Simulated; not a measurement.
# Magnetic state of EuCd2P2 from several starts

Aim: find out whether EuCd2P2 carries moments, and which collinear order costs least.

Main program and level: unnamed code; PBE with U = 6 eV on Eu f; plane-wave spin-polarised DFT, collinear, default PAW files, self-consistent single point.

**1. Starting point**

It takes space group P-3m1 (No. 164, trigonal). The conventional cell has a = 4.340 Å, b = 4.340 Å, c = 7.133 Å, α = 90.00°, β = 90.00°, γ = 120.00°. Nearest to Eu lie 6 P at 3.06 Å. Cd has 4 P at 2.64 to 2.79 Å nearest. P has 4 Cd at 2.64 to 2.79 Å and 3 Eu at 3.06 Å nearest. Farther neighbours are not listed.

**2. Order 1, typed as ferro +**

The first start has every moment pointing the same way.

The input, input.yaml:

```yaml
crystal:
  lattice:
    - [4.3397285508, 0.0, 0.0]
    - [-2.1698642754, 3.7583151705, 0.0]
    - [0.0, 0.0, 7.13261692]
  atoms:
    - { symbol: Eu, position: [0.0, 0.0, 0.0], spin: 7.0 }
    - { symbol: Cd, position: [0.66666667, 0.33333333, 0.36159118] }
    - { symbol: Cd, position: [0.33333333, 0.66666667, 0.63840882] }
    - { symbol: P, position: [0.66666667, 0.33333333, 0.75297234] }
    - { symbol: P, position: [0.33333333, 0.66666667, 0.24702766] }
magnetization:
  spin_polarized: true
kpoints:
  mp_grid: { grid: [12, 12, 6] }
hamiltonian:
  xc: pbe
  hubbard: { sites: [{ species: Eu, l: f, u_eff: 6.0 }] }
scf:
  occupations: { method: fermi_dirac, width: 0.1 }
  lower_state_search: "off"
checkpoint:
  write: ground.run
  compress: false
  write_wavefunctions: false
  write_every: 100000
```

The run is started by

```sh
> dft run input.yaml --threads 4 --pin off --max-ram 8192MiB --backend cpu --events-out ev --progress --plain --runs-dir out
```

Numbers of over 12 decimals in the logs are rounded to 6 here.

Output:

```text
Eu: projections on atomic orbitals take those of the free atom [Kr 4d10] 4f7 5s2 5p6 5d0 6s2, of charge +0.00 (hamiltonian.pseudopotentials.projection_atoms); the dataset's partial waves leave at most 1.0e-3 of an orbital's norm unspanned inside its sphere
Cd: projections on atomic orbitals take those of the free atom [Ar 3d10] 4s2 4p6 4d10 5s2, of charge +0.00 (hamiltonian.pseudopotentials.projection_atoms); the dataset's partial waves leave at most 1.3e-5 of an orbital's norm unspanned inside its sphere
P: projections on atomic orbitals take those of the free atom [Ne] 3s2 3p3, of charge +0.00 (hamiltonian.pseudopotentials.projection_atoms); the dataset's partial waves leave at most 1.0e-7 of an orbital's norm unspanned inside its sphere
Engine: dft, x86_64-unknown-linux-gnu
Pseudopotentials: kind: paw
Pseudopotential: Eu, paw, valence charge 17, recommended cutoff 420 eV (normal), Eu.paw
Pseudopotential: Cd, paw, valence charge 20, recommended cutoff 420 eV (normal), Cd.paw
Pseudopotential: P, paw, valence charge 5, recommended cutoff 420 eV (normal), P.paw
Functional definition: PBE
  parameter kappa = 0.804
  parameter beta = 0.066725
  exchange = pbe_x(kappa = kappa, mu = beta*pi^2/3)
  correlation = pbe_c(beta = beta)
Crystal: 5 atoms, lattice volume = 116.333 Å³
Basis set: ecut = 420 eV, 2273 PW (Γ)
Bands: 45, of which v1, the nominal top of the filled ones, is band 34 counted from 1 (33 counted from 0)
Symmetry: 12 space group operations
Space group: P-3m1 (ITA 164), of the structure as read, at distance tolerance 4.9e-5 Å
Magnetic group: BNS 164.85 (UNI 1315), of the structure as read, at distance tolerance 4.9e-5 Å
k-points: 100 of 864
Non-local potential: Eu, projectors of the file, l = 0: 3, l = 1: 2, l = 2: 2, l = 3: 3
Non-local potential: Cd, projectors of the file, l = 0: 3, l = 1: 2, l = 2: 2, l = 3: 1
Non-local potential: P, projectors of the file, l = 0: 2, l = 1: 2, l = 2: 2
PAW form: soft (Blöchl's): semilocal exchange-correlation on the pseudo side does not see the compensation charge
PAW one-centre angular grid: Eu, 590 points (default); XC on 64 Gauss nodes
PAW one-centre angular grid: Cd, 590 points (default); XC on 64 Gauss nodes
PAW one-centre angular grid: P, 110 points (default); XC on 64 Gauss nodes
Initial density: superposition of atomic densities (chi_scale 0.1, normalization cell)
Starting moments: Σ|m| = 7 μB on 1 of 5 sites
Initial wavefunctions: pseudopotential atomic-orbital guess
Functional: x = pbe(κ = 0.804, μ = 0.219515), c = pbe(β = 0.066725)
SCF iter   1: F=—  HF=-26789.619157 eV  |F-HF|=—  |Δ(HF+E_count)|=         —  Δρ=1.91e-1 (↑1.91e-1 ↓1.45e-1)  dr2=1.02e1  dr2_m=2.96e1  M=7.001 μB ∫|m|=7.563 μB  β_m=1.00  ethr=3.10e-3  ⟨swp⟩=6.5  Hψ=33168  notcnv=0
preconditioner: auto → Resta (q_TF=auto, 2.489 Å⁻¹)  ε∞=5.9  [insulator: Δε(μ)=0.736 eV  Ē_g=10.925 eV  σ=0.100 eV  W_gap=0.95  n_scr=34 (ndim 8)  ℏωp=24.1 eV  f_vac=0.010  D(μ)=0.01/eV (n_scr^D=0)  ε∞_Penn≈5.9]
spin=Collinear: Resta preconditioning applied to the charge; magnetization (m = ρ↑ − ρ↓) channel mixes plain (no charge-response kernel on spin).
SCF iter   2: F=—  HF=-26781.930500 eV  |F-HF|=—  |Δ(HF+E_count)|=    7.69e0  Δρ=3.52e-2 (↑3.52e-2 ↓1.91e-2)  dr2=3.38e0  dr2_m=5.45e-1  M=7.000 μB ∫|m|=7.315 μB  β_m=1.00  ethr=3.10e-3  ⟨swp⟩=3.1  Hψ=20832  notcnv=0  defer=785
SCF iter   3: F=—  HF=-26784.351102 eV  |F-HF|=—  |Δ(HF+E_count)|=    2.42e0  Δρ=7.63e-3 (↑7.63e-3 ↓6.42e-3)  dr2=2.54e-1  dr2_m=4.58e-3  M=7.000 μB ∫|m|=7.209 μB  β_m=1.00  ethr=3.10e-3  ⟨swp⟩=3.5  Hψ=18569  notcnv=0  defer=729
SCF iter   4: F=—  HF=-26786.675163 eV  |F-HF|=—  |Δ(HF+E_count)|=    2.32e0  Δρ=4.04e-3 (↑3.62e-3 ↓4.04e-3)  dr2=6.22e-2  dr2_m=2.20e-3  M=7.000 μB ∫|m|=7.194 μB  β_m=1.00  ethr=3.78e-4  ⟨swp⟩=3.1  Hψ=17945  notcnv=0  defer=691
SCF iter   5: F=—  HF=-26788.339934 eV  |F-HF|=—  |Δ(HF+E_count)|=    1.66e0  Δρ=2.41e-3 (↑2.41e-3 ↓2.32e-3)  dr2=5.83e-3  dr2_m=4.63e-3  M=7.000 μB ∫|m|=7.176 μB  β_m=0.30  ethr=9.28e-5  ⟨swp⟩=2.5  Hψ=15359  notcnv=0  defer=691
Mixer restart at iter 5: flushing history
spin-set hold released at iteration 5 (site moments contracting): the magnetisation degrees of freedom join the quasi-Newton model from the next iteration; the mixer history was flushed
SCF iter   6: F=—  HF=-26788.951508 eV  |F-HF|=—  |Δ(HF+E_count)|=   6.12e-1  Δρ=2.73e-3 (↑1.84e-3 ↓2.73e-3)  dr2=3.99e-3  dr2_m=4.96e-3  M=7.000 μB ∫|m|=7.174 μB  β_m=0.65  ethr=8.71e-6  ⟨swp⟩=2.5  Hψ=15473  notcnv=0  defer=690
SCF iter   7: F=—  HF=-26789.660684 eV  |F-HF|=—  |Δ(HF+E_count)|=   7.09e-1  Δρ=3.49e-3 (↑3.49e-3 ↓9.68e-4)  dr2=6.66e-3  dr2_m=5.15e-3  M=7.000 μB ∫|m|=7.161 μB  β_m=0.59  ethr=5.96e-6  ⟨swp⟩=3.0  Hψ=18917  notcnv=0  defer=690
SCF iter   8: F=—  HF=-26789.657749 eV  |F-HF|=—  |Δ(HF+E_count)|=   2.94e-3  Δρ=8.04e-4 (↑7.38e-4 ↓8.04e-4)  dr2=2.49e-4  dr2_m=6.01e-4  M=7.000 μB ∫|m|=7.167 μB  β_m=0.72  ethr=5.96e-6  ⟨swp⟩=2.0  Hψ=14368  notcnv=0  defer=690
SCF iter   9: F=—  HF=-26789.658751 eV  |F-HF|=—  |Δ(HF+E_count)|=   1.00e-3  Δρ=2.67e-4 (↑2.67e-4 ↓2.13e-4)  dr2=7.89e-5  dr2_m=5.12e-5  M=7.000 μB ∫|m|=7.167 μB  β_m=0.82  ethr=3.71e-7  ⟨swp⟩=2.5  Hψ=14499  notcnv=0  defer=690
SCF iter  10: F=—  HF=-26789.658836 eV  |F-HF|=—  |Δ(HF+E_count)|=   8.43e-5  Δρ=5.85e-5 (↑5.39e-5 ↓5.85e-5)  dr2=2.00e-5  dr2_m=1.95e-7  M=7.000 μB ∫|m|=7.168 μB  β_m=0.91  ethr=1.18e-7  ⟨swp⟩=2.0  Hψ=13589  notcnv=0  defer=690
SCF iter  11: F=—  HF=-26789.658851 eV  |F-HF|=—  |Δ(HF+E_count)|=   1.54e-5  Δρ=2.94e-5 (↑2.87e-5 ↓2.94e-5)  dr2=5.98e-6  dr2_m=1.97e-9  M=7.000 μB ∫|m|=7.168 μB  β_m=0.96  ethr=2.98e-8  ⟨swp⟩=2.0  Hψ=13634  notcnv=0  defer=690
SCF iter  12: F=—  HF=-26789.658857 eV  |F-HF|=—  |Δ(HF+E_count)|=   5.74e-6  Δρ=5.49e-6 (↑3.46e-6 ↓5.49e-6)  dr2=1.23e-7  dr2_m=4.83e-9  M=7.000 μB ∫|m|=7.168 μB  β_m=0.98  ethr=8.92e-9  ⟨swp⟩=2.0  Hψ=12710  notcnv=0  defer=690
SCF iter  13: F=-26789.658857 eV  HF=-26789.658857 eV  |F-HF|=7.51e-9  |Δ(HF+E_count)|=   1.85e-7  Δρ=1.84e-6 (↑1.84e-6 ↓1.01e-6)  dr2=8.73e-9  dr2_m=1.07e-9  M=7.000 μB ∫|m|=7.168 μB  ethr=1.49e-10  ⟨swp⟩=13.2  Hψ=41752  notcnv=0
SCF 1 converged in 13 iterations: F = -26789.658857 eV  dr2 = 8.73e-9
  greatest PAW one-centre occupation: 1.000 electrons in one spin orbital (limit 2), on the Cd atom at site 2 (counted from 0), in its partial waves of l = 0
SCF converged after 13 iterations
Magnetization: 6.9997 μB (36.9998 up, 30.0002 down)
Absolute magnetization: 7.1698 μB (∫|ρ↑−ρ↓|, with the PAW one-centre terms)
Spin contamination: 0.0125 ħ² per cell (⟨S²⟩ above its minimum at these occupations)
Per-site moments (μB) at R_I (Å): [(6.879312, 1.263505), (-0.00323606, 1.087113), (-0.00323606, 1.087113), (-0.028199, 1.087113), (-0.028199, 1.087113)]
Free energy (F): -26789.658857 eV
Harris-Foulkes:  -26789.658857 eV  (|F-HF|=7.51e-9)
Internal energy: -26789.657887 eV  (E = F + TS)
E sigma→0 (E₀):  -26789.658372 eV
Entropy (-TS):   -0.000970 eV (-0.194 meV/atom)
Fermi energy:    11.141422 eV
--- Per-component energies (eV) ---
  E_band       = -896.479336
  E_kinetic    = 1500.433435
  E_local      = -9472.811943  (includes V_loc(G=0)·N_el)
  E_nonlocal   = 612.642937
  E_hartree    = 4286.090383
  E_xc         = -654.691857
  E_vxc        = -769.128864  (∫ρ·V_xc dr)
  E_hubbard    = 0.132122  (on-site DFT+U / exact-exchange correction)
  E_vhub       = -20.687343  (the Hubbard potential's part of the band-sum identity)
  E_paw        = -15694.768564  (= ΣΔE_a)
  E_vpaw       = -1319.107972  (= ΣTr[D̂ρ^β])
  E_aug_tail   = 0.000032  (compensation charges beyond the density's cutoff)
  E_ewald      = -7366.684432
  E_smearing   = -0.000970  (= −TS)
  E_closure    = -0.000000  (closes the sum)
  Σ components = -26789.658857   (vs F -26789.658857, Δ=0.00e0)
Occupation matrices written to <dir>
```

It took 12 s on 4 threads of Intel Xeon 6975P-C (Granite Rapids), shared host; peak memory 1.2 GiB.

In the SCF lines HF is the Harris–Foulkes energy and dr2 the Hartree energy of the density residual, in eV; the loop may stop once dr2 is under the threshold and the program's other checks hold. Hψ counts applications of the Hamiltonian.

Site moment by atom:

```tsv
atom	site moment (μB)
Eu1	6.88
Cd2	0.00
Cd3	0.00
P4	-0.03
P5	-0.03
```

The run ends ferromagnetic, with moments up to 6.88 μB.

**3. Start 2: antiferro q=(0,1/2,0) +−**

Wavevectors q are in fractions of the reciprocal vectors of the first cell as typed.

Opposed moments come next; the k mesh has the same density, so that energies compare.

This order needs a doubled cell of 10 atoms.

input.yaml, the sections that differ from step 2:

```yaml
crystal:
  lattice:
    - [4.3397285508, 0.0, 0.0]
    - [-4.3397285508, 7.516630341, 0.0]
    - [0.0, 0.0, 7.13261692]
  atoms:
    - { symbol: Eu, position: [0.0, 0.0, 0.0], spin: 7.0 }
    - { symbol: Eu, position: [0.0, 0.5, 0.0], spin: -7.0 }
    - { symbol: Cd, position: [0.66666667, 0.166666665, 0.36159118] }
    - { symbol: Cd, position: [0.66666667, 0.666666665, 0.36159118] }
    - { symbol: Cd, position: [0.33333333, 0.333333335, 0.63840882] }
    - { symbol: Cd, position: [0.33333333, 0.833333335, 0.63840882] }
    - { symbol: P, position: [0.66666667, 0.166666665, 0.75297234] }
    - { symbol: P, position: [0.66666667, 0.666666665, 0.75297234] }
    - { symbol: P, position: [0.33333333, 0.333333335, 0.24702766] }
    - { symbol: P, position: [0.33333333, 0.833333335, 0.24702766] }
kpoints:
  mp_grid: { grid: [12, 6, 6] }
# magnetization, hamiltonian, scf, checkpoint: as in step 2
```

Output:

```text
[...]
Crystal: 10 atoms, lattice volume = 232.667 Å³
Basis set: ecut = 420 eV, 4561 PW (Γ)
Bands: 89, of which v1, the nominal top of the filled ones, is band 67 counted from 1 (66 counted from 0)
Symmetry: 4 space group operations
[...]
k-points: 134 of 432
[...]
Starting moments: Σ|m| = 14 μB on 2 of 10 sites
Starting magnetic order: antiferromagnet; a translation exchanges its spin sublattices: spin-degenerate at every k-point
[...]
SCF iter   1: F=—  HF=-53579.352125 eV  |F-HF|=—  |Δ(HF+E_count)|=         —  Δρ=1.70e-1 (↑1.70e-1 ↓1.70e-1)  dr2=2.06e1  dr2_m=5.92e1  M=0.000 μB ∫|m|=14.867 μB  β_m=1.00  ethr=3.10e-3  ⟨swp⟩=6.3  Hψ=45815  notcnv=0  defer=30
[...]
SCF iter  13: F=-53579.312266 eV  HF=-53579.312266 eV  |F-HF|=1.60e-8  |Δ(HF+E_count)|=   5.79e-7  Δρ=1.68e-6 (↑1.68e-6 ↓1.68e-6)  dr2=1.78e-8  dr2_m=2.62e-9  M=0.000 μB ∫|m|=14.255 μB  ethr=7.46e-11  ⟨swp⟩=3.0  Hψ=30405  notcnv=0
SCF 1 converged in 13 iterations: F = -53579.312266 eV  dr2 = 1.78e-8
[...]
SCF converged after 13 iterations
Magnetization: 0.0000 μB (67.0000 up, 67.0000 down)
Absolute magnetization: 14.2586 μB (∫|ρ↑−ρ↓|, with the PAW one-centre terms)
[...]
Per-site moments (μB) at R_I (Å): [(6.878954, 1.263505), (-6.878954, 1.263505), (0.00211326, 1.087113), (-0.00211326, 1.087113), (-0.00211326, 1.087113), (0.00211326, 1.087113), (-0.00548795, 1.087113), (0.00548795, 1.087113), (0.00548795, 1.087113), (-0.00548795, 1.087113)]
Free energy (F): -53579.312266 eV
[...]
Internal energy: -53579.310864 eV  (E = F + TS)
E sigma→0 (E₀):  -53579.311565 eV
Entropy (-TS):   -0.001401 eV (-0.140 meV/atom)
Fermi energy:    11.116393 eV
[...]
Occupation matrices written to <dir>
```

It took 32 s on 4 threads; peak memory 3.9 GiB.

Site moment by atom:

```tsv
atom	site moment (μB)
Eu1	6.88
Eu2	-6.88
Cd3	0.00
Cd4	0.00
Cd5	0.00
Cd6	0.00
P7	-0.01
P8	0.01
P9	0.01
P10	-0.01
```

The run ends antiferromagnetic, with moments up to 6.88 μB, 0.545 meV an atom above the first run in free energy.

**4. Energies of the orders**

Lowest of the starts tried; no proof of the ground state. Ranking, by row:

```tsv
typed order	final state	order kept	energy over the lowest (meV an atom)	energy (meV a magnetic atom)	largest moment (μB)	net moment (μB a cell)	atoms
ferro +	ferromagnetic	yes	0	0	6.879	7	5
antiferro q=(0,1/2,0) +-	antiferromagnetic	yes	0.545	2.724	6.879	0	10
```

**5. Outcome**

| Quantity | Value |
| --- | --- |
| lowest state found | ferromagnetic (typed ferro +) |
| largest site moment in that state | 6.88 μB |
| net moment a cell in that state | 7 μB |
| next state | antiferromagnetic, 2.72 meV a magnetic atom higher |

Of the runs that finished, the ferromagnetic state from the start «ferro +» lies lowest, with moments up to 6.88 μB, 2.7 meV a magnetic atom below the next, an antiferromagnetic state. The moments on Eu change by no more than 1 % between the orders, so they keep their size.

What this leaves open: Only 2 distinct end states were reached, which is no proof of the ground state: further patterns and wavevectors are not in the ranking. The cell is a computed entry of a database, at its computed volume; whether it is the phase that this substance takes at low temperature was not checked, so the results belong to this structure alone. The program's own search for lower states was off in the run that this rests on. The 4f shell is half filled, so it carries no orbital moment to first order.

[Logs and program files are shortened in this print: banners, set-up blocks, solver, clock and traceback lines can be left out without a mark of their own.]

[Logs are printed without paths, hosts, clocks, repeated set-up lines and the standing remarks that a program may print on its own settings, such as how far it seeks lower states.]

[Hosts, paths, dates, database ids (printed as entryN), source tags and the programs' standing remarks are cut or masked in the printed files.]

[Where a cell is said to come from a database of computed structures, the database is the Materials Project.]
